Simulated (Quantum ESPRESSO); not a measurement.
## Collinear magnetic orders of YbPb with Quantum ESPRESSO

Wanted: the moments of YbPb and the energy of each order that was tried.

Main program and level: Quantum ESPRESSO 7.5; PBE; plane waves with SSSP 1.3 efficiency PBE potentials, no spin-orbit coupling.

### Step 1. Set-up

Symmetry: P4/mmm, No. 123, tetragonal system. Conventional cell: a = 3.596 Å, b = 3.596 Å, c = 4.443 Å, α = 90.00°, β = 90.00°, γ = 90.00°. Nearest to Yb lie 8 Pb at 3.38 Å and 4 Yb at 3.60 Å. Nearest to Pb lie 8 Yb at 3.38 Å and 4 Pb at 3.60 Å. Farther neighbours are not listed.

The cell comes from the Crystallography Open Database.

### Step 2. Start 1: ferro +

The signs are those of the starting moments on the seeded atoms, the atoms that are given a moment.

ASE passes magmoms on as starting_magnetization. pw.x reads values of 1 or more as Bohr magnetons; where all are smaller, it reads them as fractions of the valence charge.

pw.py reads:

```python
from ase import Atoms
from ase.calculators.espresso import Espresso, EspressoProfile

atoms = Atoms(['Yb', 'Pb'],
    cell=[[3.59563798, 0.0, 0.0],
         [0.0, 3.59563798, 0.0],
         [0.0, 0.0, 4.443]],
    scaled_positions=[[0.5, 0.5, 0.5],
         [0.0, 0.0, 0.0]],
    pbc=True,
    magmoms=[1.0, 0.0])
input_data = {
    'control': {'calculation': 'scf', 'prefix': 'pwscf', 'outdir': './tmp', 'disk_io': 'nowf'},
    'system': {'ecutwfc': 50.0, 'ecutrho': 400.0, 'nbnd': 27, 'occupations': 'smearing', 'smearing': 'fd', 'degauss': 0.00734986, 'nspin': 2},
    'electrons': {'conv_thr': 4e-09, 'electron_maxstep': 150, 'mixing_beta': 0.3},
}
atoms.calc = Espresso(
    profile=EspressoProfile(command='mpirun -n 4 pw.x -nk 4', pseudo_dir='pseudo'),
    pseudopotentials={'Yb': 'Yb.paw.z_24.atompaw.wentzcovitch.v1.2.upf', 'Pb': 'Pb.pbe-dn-kjpaw_psl.0.2.2.UPF'},
    input_data=input_data,
    kpts=(8, 8, 8),
    koffset=(0, 0, 0))
atoms.get_potential_energy()
energy = atoms.calc.results['free_energy']
print(f'free energy: {energy:.6f} eV')
print('site moments (muB):', atoms.get_magnetic_moments().round(3))
```

Started as:

```console
$ OMP_NUM_THREADS=1 python3 pw.py > pw.log
```

Output:

```text
free energy: -25602.300394 eV
site moments (muB): [-0.  0.]

--- espresso.pwo ---
Program PWSCF v.7.5 starts

Warning: card &CELL ignored
Warning: card &FCP ignored
Warning: card &RISM ignored

     file Yb.paw.z_24.atompaw.wentzcovitch.v1.2.upf: wavefunction(s)  6S 0P 5D 0D 4F 0F renormalized
     file Pb.pbe-dn-kjpaw_psl.0.2.2.UPF: wavefunction(s)  6S renormalized
     Message from routine setup:
     using ibrav=0 with symmetry is DISCOURAGED, use correct ibrav instead

     K-points division:     npool     =       4
     Subspace diagonalization in iterative solution of the eigenvalue problem:

     G-vector sticks info
     --------------------
     sticks:   dense  smooth     PW     G-vecs:    dense   smooth      PW
     Sum        1473     741    221                52485    18481    3161

     Using Slab Decomposition

     bravais-lattice index     =            0
     lattice parameter (alat)  =       6.7948  a.u.
     unit-cell volume          =     387.6367 (a.u.)^3
     number of atoms/cell      =            2
     number of atomic types    =            2
     number of electrons       =        38.00
     number of Kohn-Sham states=           27
     kinetic-energy cutoff     =      50.0000  Ry
     charge density cutoff     =     400.0000  Ry
     scf convergence threshold =      4.0E-09
     mixing beta               =       0.3000
     number of iterations used =            8  plain     mixing
     Exchange-correlation= SLA  PW   PBX  PBC
                           (   1   4   3   4   0   0   0)

     celldm(1)=   6.794771  celldm(2)=   0.000000  celldm(3)=   0.000000
     celldm(4)=   0.000000  celldm(5)=   0.000000  celldm(6)=   0.000000

     crystal axes: (cart. coord. in units of alat)
               a(1) = (   1.000000   0.000000   0.000000 )
               a(2) = (   0.000000   1.000000   0.000000 )
               a(3) = (   0.000000   0.000000   1.235664 )

     reciprocal axes: (cart. coord. in units 2 pi/alat)
               b(1) = (  1.000000  0.000000  0.000000 )
               b(2) = (  0.000000  1.000000  0.000000 )
               b(3) = (  0.000000  0.000000  0.809282 )

     PseudoPot. # 1 for Yb read from file:
     Yb.paw.z_24.atompaw.wentzcovitch.v1.2.upf
     Pseudo is Projector augmented-wave + core cor, Zval = 24.0
     Generated using ATOMPAW code
     Shape of augmentation charge: BESSEL
     Using radial grid of 1117 points,  8 beta functions with:
                l(1) =   0
                l(2) =   0
                l(3) =   1
                l(4) =   1
                l(5) =   2
                l(6) =   2
                l(7) =   3
                l(8) =   3
     Q(r) pseudized with 0 coefficients

     PseudoPot. # 2 for Pb read from file:
     Pb.pbe-dn-kjpaw_psl.0.2.2.UPF
     Pseudo is Projector augmented-wave + core cor, Zval = 14.0
     Generated using "atomic" code by A. Dal Corso  v.5.0.99 svn rev. 10869
     Shape of augmentation charge: PSQ
     Using radial grid of 1281 points,  6 beta functions with:
                l(1) =   0
                l(2) =   0
                l(3) =   1
                l(4) =   1
                l(5) =   2
                l(6) =   2
     Q(r) pseudized with 0 coefficients

     atomic species   valence    mass     pseudopotential
     Yb               24.00   173.05400     Yb( 1.00)
     Pb               14.00   207.20000     Pb( 1.00)

     Starting magnetic structure
     atomic species   magnetization
     Yb              0.042
     Pb              0.000

     16 Sym. Ops., with inversion, found

   Cartesian axes

     site n.     atom                  positions (alat units)
         1        Yb     tau(   1) = (   0.5000000   0.5000000   0.6178319  )
         2        Pb     tau(   2) = (   0.0000000   0.0000000   0.0000000  )

     number of k points=    75  Fermi-Dirac smearing, width (Ry)=  0.0073
                       cart. coord. in units 2pi/alat
        k(    1) = (   0.0000000   0.0000000   0.0000000), wk =   0.0019531
        k(    2) = (   0.0000000   0.0000000   0.1011602), wk =   0.0039062
        k(    3) = (   0.0000000   0.0000000   0.2023204), wk =   0.0039062
        k(    4) = (   0.0000000   0.0000000   0.3034806), wk =   0.0039062
        k(    5) = (   0.0000000   0.0000000  -0.4046408), wk =   0.0019531
        [... 70 further k-points ...]

     Dense  grid:    52485 G-vectors     FFT dimensions: (  45,  45,  54)

     Smooth grid:    18481 G-vectors     FFT dimensions: (  32,  32,  40)

     Generating pointlists ...
     new r_m :   0.3873 (alat units)  2.6319 (a.u.) for type    1
     new r_m :   0.3873 (alat units)  2.6319 (a.u.) for type    2

     Initial potential from superposition of free atoms

     starting charge      37.9936, renormalised to      38.0000
     Starting wfcs are   41 randomized atomic wfcs
     Checking if some PAW data can be deallocated...

     Self-consistent Calculation

     iteration #  1     ecut=    50.00 Ry     beta= 0.30
     Davidson diagonalization with overlap
     ethr =  1.00E-02,  avg # of iterations =  6.5

     Threshold (ethr) on eigenvalues was too large:
     Diagonalizing with lowered threshold

     Davidson diagonalization with overlap
     ethr =  9.79E-04,  avg # of iterations =  1.7

     total energy              =   -1881.55690513 Ry
     estimated scf accuracy    <       0.37106768 Ry

     total magnetization       =     0.04 Bohr mag/cell
     absolute magnetization    =     0.05 Bohr mag/cell

     iteration #  2     ecut=    50.00 Ry     beta= 0.30
     Davidson diagonalization with overlap
     ethr =  9.76E-04,  avg # of iterations =  3.0

     total energy              =   -1881.08495763 Ry
     estimated scf accuracy    <       3.97051409 Ry

     total magnetization       =     2.22 Bohr mag/cell
     absolute magnetization    =     2.23 Bohr mag/cell

     iteration #  3     ecut=    50.00 Ry     beta= 0.30
     Davidson diagonalization with overlap
     ethr =  9.76E-04,  avg # of iterations =  2.2

     total energy              =   -1881.73138207 Ry
     estimated scf accuracy    <       0.19494846 Ry

     total magnetization       =     0.03 Bohr mag/cell
     absolute magnetization    =     0.04 Bohr mag/cell

     [... further iterations left out ...]

     iteration # 17     ecut=    50.00 Ry     beta= 0.30
     Davidson diagonalization with overlap
     ethr =  4.38E-11,  avg # of iterations =  2.5

     total energy              =   -1881.73453582 Ry
     estimated scf accuracy    <       0.00000004 Ry

     total magnetization       =     0.00 Bohr mag/cell
     absolute magnetization    =     0.00 Bohr mag/cell

     iteration # 18     ecut=    50.00 Ry     beta= 0.30
     Davidson diagonalization with overlap
     ethr =  4.38E-11,  avg # of iterations =  1.0

     total energy              =   -1881.73453582 Ry
     estimated scf accuracy    <       0.00000002 Ry

     total magnetization       =    -0.00 Bohr mag/cell
     absolute magnetization    =     0.00 Bohr mag/cell

     iteration # 19     ecut=    50.00 Ry     beta= 0.30
     Davidson diagonalization with overlap
     ethr =  4.02E-11,  avg # of iterations =  1.0

     total energy              =   -1881.73453582 Ry
     estimated scf accuracy    <          4.5E-09 Ry

     total magnetization       =    -0.00 Bohr mag/cell
     absolute magnetization    =     0.00 Bohr mag/cell

     iteration # 20     ecut=    50.00 Ry     beta= 0.30
     Davidson diagonalization with overlap
     ethr =  1.19E-11,  avg # of iterations =  1.3

     Magnetic moment per site  (integrated on atomic sphere of radius R)
     atom   1 (R=0.387)  charge= 22.4321  magn= -0.0000
     atom   2 (R=0.387)  charge= 12.7615  magn=  0.0000

     End of self-consistent calculation

     Number of k-points >= 100: set verbosity='high' to print the bands.

     the Fermi energy is    13.2746 ev

!    total energy              =   -1881.73453582 Ry
     total all-electron energy =    -42775.263001 Ry
     estimated scf accuracy    <          1.4E-10 Ry
     smearing contrib. (-TS)   =      -0.00682517 Ry
     internal energy E=F+TS    =   -1881.72771066 Ry

     The total energy is F=E-TS. E is the sum of the following terms:
     one-electron contribution =    -407.75836518 Ry
     hartree contribution      =     197.16537624 Ry
     xc contribution           =     -82.77425625 Ry
     ewald contribution        =    -373.65918708 Ry
     one-center paw contrib.   =   -1214.70127839 Ry

     total magnetization       =    -0.00 Bohr mag/cell
     absolute magnetization    =     0.00 Bohr mag/cell

     convergence has been achieved in  20 iterations

=------------------------------------------------------------------------------=
   JOB DONE.
=------------------------------------------------------------------------------=
```

Run time: 58 s. Hardware: 4 MPI ranks of Intel Xeon 6975P-C (Granite Rapids), shared host; peak memory 1 GiB; 3.8 min of CPU time.

The spin moment in the atom's sphere vanishes on all atoms.

This step gave:

- smearing term TS: 0.09286 eV
- magnetization: 0 μB
- absolute magnetization: 0 μB
- final state: non-magnetic

### Step 3. Start 2: antiferro q=(0,0,1/2) +−

The cell is doubled to 4 atoms to hold this order. The wavevector q is in fractions of the reciprocal vectors of the crystal's primitive cell, as the cells of these inputs are built from it; moments change sign between cells as cos(2π q·R).

pw.py reads:

```python
from ase import Atoms
from ase.calculators.espresso import Espresso, EspressoProfile

atoms = Atoms(['Yb', 'Yb', 'Pb', 'Pb'],
    cell=[[3.59563798, 0.0, 0.0],
         [0.0, 3.59563798, 0.0],
         [0.0, 0.0, 8.886]],
    scaled_positions=[[0.5, 0.5, 0.25],
         [0.5, 0.5, 0.75],
         [0.0, 0.0, 0.0],
         [0.0, 0.0, 0.5]],
    pbc=True,
    magmoms=[1.0, -1.0, 0.0, 0.0])
input_data = {
    'control': {'calculation': 'scf', 'prefix': 'pwscf', 'outdir': './tmp', 'disk_io': 'nowf'},
    'system': {'ecutwfc': 50.0, 'ecutrho': 400.0, 'nbnd': 48, 'occupations': 'smearing', 'smearing': 'fd', 'degauss': 0.00734986, 'nspin': 2},
    'electrons': {'conv_thr': 8e-09, 'electron_maxstep': 150, 'mixing_beta': 0.3},
}
atoms.calc = Espresso(
    profile=EspressoProfile(command='mpirun -n 4 pw.x -nk 4', pseudo_dir='pseudo'),
    pseudopotentials={'Yb': 'Yb.paw.z_24.atompaw.wentzcovitch.v1.2.upf', 'Pb': 'Pb.pbe-dn-kjpaw_psl.0.2.2.UPF'},
    input_data=input_data,
    kpts=(8, 8, 4),
    koffset=(0, 0, 0))
atoms.get_potential_energy()
energy = atoms.calc.results['free_energy']
print(f'free energy: {energy:.6f} eV')
print('site moments (muB):', atoms.get_magnetic_moments().round(3))
```

Started as:

```console
$ OMP_NUM_THREADS=1 python3 pw.py > pw.log
```

Output:

```text
[banner, memory and clock lines left out]
free energy: -51204.600787 eV
site moments (muB): [ 0.  0. -0. -0.]

--- espresso.pwo ---
Program PWSCF v.7.5 starts

Warning: card &CELL ignored
Warning: card &FCP ignored
Warning: card &RISM ignored

     file Yb.paw.z_24.atompaw.wentzcovitch.v1.2.upf: wavefunction(s)  6S 0P 5D 0D 4F 0F renormalized
     file Yb.paw.z_24.atompaw.wentzcovitch.v1.2.upf: wavefunction(s)  6S 0P 5D 0D 4F 0F renormalized
     file Pb.pbe-dn-kjpaw_psl.0.2.2.UPF: wavefunction(s)  6S renormalized
     Message from routine setup:
     using ibrav=0 with symmetry is DISCOURAGED, use correct ibrav instead

     bravais-lattice index     =            0
     lattice parameter (alat)  =       6.7948  a.u.
     unit-cell volume          =     775.2733 (a.u.)^3
     number of atoms/cell      =            4
     number of atomic types    =            3
     number of electrons       =        76.00
     number of Kohn-Sham states=           48
     kinetic-energy cutoff     =      50.0000  Ry
     charge density cutoff     =     400.0000  Ry
     scf convergence threshold =      8.0E-09
     mixing beta               =       0.3000
     number of iterations used =            8  plain     mixing
     Exchange-correlation= SLA  PW   PBX  PBC
                           (   1   4   3   4   0   0   0)

     celldm(1)=   6.794771  celldm(2)=   0.000000  celldm(3)=   0.000000
     celldm(4)=   0.000000  celldm(5)=   0.000000  celldm(6)=   0.000000

     crystal axes: (cart. coord. in units of alat)
               a(1) = (   1.000000   0.000000   0.000000 )
               a(2) = (   0.000000   1.000000   0.000000 )
               a(3) = (   0.000000   0.000000   2.471328 )

     reciprocal axes: (cart. coord. in units 2 pi/alat)
               b(1) = (  1.000000  0.000000  0.000000 )
               b(2) = (  0.000000  1.000000  0.000000 )
               b(3) = (  0.000000  0.000000  0.404641 )

     PseudoPot. # 1 for Yb read from file:
     Yb.paw.z_24.atompaw.wentzcovitch.v1.2.upf
     Pseudo is Projector augmented-wave + core cor, Zval = 24.0

     PseudoPot. # 2 for Yb read from file:
     Yb.paw.z_24.atompaw.wentzcovitch.v1.2.upf
     Pseudo is Projector augmented-wave + core cor, Zval = 24.0

     PseudoPot. # 3 for Pb read from file:
     Pb.pbe-dn-kjpaw_psl.0.2.2.UPF
     Pseudo is Projector augmented-wave + core cor, Zval = 14.0

     atomic species   valence    mass     pseudopotential
     Yb               24.00   173.05400     Yb( 1.00)
     Yb1              24.00   173.05400     Yb( 1.00)
     Pb               14.00   207.20000     Pb( 1.00)

     Starting magnetic structure
     atomic species   magnetization
     Yb              0.042
     Yb1            -0.042
     Pb              0.000

     16 Sym. Ops., with inversion, found ( 8 have fractional translation)

   Cartesian axes

     site n.     atom                  positions (alat units)
         1        Yb     tau(   1) = (   0.5000000   0.5000000   0.6178319  )
         2        Yb1    tau(   2) = (   0.5000000   0.5000000   1.8534958  )
         3        Pb     tau(   3) = (   0.0000000   0.0000000   0.0000000  )
         4        Pb     tau(   4) = (   0.0000000   0.0000000   1.2356639  )

     number of k points=    45  Fermi-Dirac smearing, width (Ry)=  0.0073
                       cart. coord. in units 2pi/alat
        k(    1) = (   0.0000000   0.0000000   0.0000000), wk =   0.0039062
        k(    2) = (   0.0000000   0.0000000   0.1011602), wk =   0.0078125
        k(    3) = (   0.0000000   0.0000000  -0.2023204), wk =   0.0039062
        k(    4) = (   0.0000000   0.1250000   0.0000000), wk =   0.0156250
        k(    5) = (   0.0000000   0.1250000   0.1011602), wk =   0.0312500
        [... 40 further k-points ...]

     Dense  grid:   104827 G-vectors     FFT dimensions: (  45,  45, 108)

     Smooth grid:    37031 G-vectors     FFT dimensions: (  32,  32,  80)

     Generating pointlists ...
     new r_m :   0.3873 (alat units)  2.6319 (a.u.) for type    1
     new r_m :   0.3873 (alat units)  2.6319 (a.u.) for type    2
     new r_m :   0.3873 (alat units)  2.6319 (a.u.) for type    3

     Initial potential from superposition of free atoms

     starting charge      75.9873, renormalised to      76.0000
     Starting wfcs are   82 randomized atomic wfcs
     Checking if some PAW data can be deallocated...

     Self-consistent Calculation

     iteration #  1     ecut=    50.00 Ry     beta= 0.30
     Davidson diagonalization with overlap
     ethr =  1.00E-02,  avg # of iterations =  2.9

     Threshold (ethr) on eigenvalues was too large:
     Diagonalizing with lowered threshold

     Davidson diagonalization with overlap
     ethr =  9.48E-04,  avg # of iterations =  2.2

     total energy              =   -3763.11266860 Ry
     estimated scf accuracy    <       0.72544181 Ry

     total magnetization       =     0.00 Bohr mag/cell
     absolute magnetization    =     0.14 Bohr mag/cell

     iteration #  2     ecut=    50.00 Ry     beta= 0.30
     Davidson diagonalization with overlap
     ethr =  9.55E-04,  avg # of iterations =  3.7

     total energy              =   -3762.14966019 Ry
     estimated scf accuracy    <       8.20947848 Ry

     total magnetization       =     0.19 Bohr mag/cell
     absolute magnetization    =     4.59 Bohr mag/cell

     [... further iterations left out ...]

     iteration # 30     ecut=    50.00 Ry     beta= 0.30
     Davidson diagonalization with overlap
     ethr =  2.68E-10,  avg # of iterations =  5.7

     total energy              =   -3763.46907161 Ry
     estimated scf accuracy    <       0.00000017 Ry

     total magnetization       =    -0.00 Bohr mag/cell
     absolute magnetization    =     0.00 Bohr mag/cell

     iteration # 31     ecut=    50.00 Ry     beta= 0.30
     Davidson diagonalization with overlap
     ethr =  2.29E-10,  avg # of iterations =  1.5

     Magnetic moment per site  (integrated on atomic sphere of radius R)
     atom   1 (R=0.387)  charge= 22.4321  magn=  0.0001
     atom   2 (R=0.387)  charge= 22.4321  magn=  0.0000
     atom   3 (R=0.387)  charge= 12.7615  magn= -0.0000
     atom   4 (R=0.387)  charge= 12.7615  magn= -0.0000

     End of self-consistent calculation

     [... lines left out ...]
     the Fermi energy is    13.2745 ev

!    total energy              =   -3763.46907163 Ry
     total all-electron energy =    -85550.526003 Ry
     estimated scf accuracy    <          2.1E-09 Ry
     smearing contrib. (-TS)   =      -0.01364865 Ry
     internal energy E=F+TS    =   -3763.45542299 Ry

     The total energy is F=E-TS. E is the sum of the following terms:
     one-electron contribution =    -815.51870315 Ry
     hartree contribution      =     394.33232794 Ry
     xc contribution           =    -165.54865022 Ry
     ewald contribution        =    -747.31837416 Ry
     one-center paw contrib.   =   -2429.40202340 Ry

     total magnetization       =     0.00 Bohr mag/cell
     absolute magnetization    =     0.00 Bohr mag/cell

     convergence has been achieved in  31 iterations
```

It took 3.5 min on 4 MPI ranks; peak memory 1.8 GiB; 14 min of CPU time.

Spin moment in the atom's sphere by atom:

```
atom  spin moment in the atom's sphere (μB)
 Yb1                                 0.0001
 Yb2                                 0.0000
 Pb3                                 0.0000
 Pb4                                 0.0000
```

This step gave:

```
smearing term TS       : 0.1857 eV
magnetization          : 0 μB
absolute magnetization : 0 μB
final state            : non-magnetic
```

(Part 1 of 2 ends here.)

[Logs and program files are shortened in this print: banners, set-up blocks, solver, clock and traceback lines can be left out without a mark of their own.]

[Logs are printed without paths, hosts, clocks, repeated set-up lines and the standing remarks that a program may print on its own settings, such as how far it seeks lower states.]

[Hosts, paths, dates, database ids (printed as entryN), source tags and the programs' standing remarks are cut or masked in the printed files.]

[Where a cell is said to come from a database of computed structures, the database is the Materials Project.]
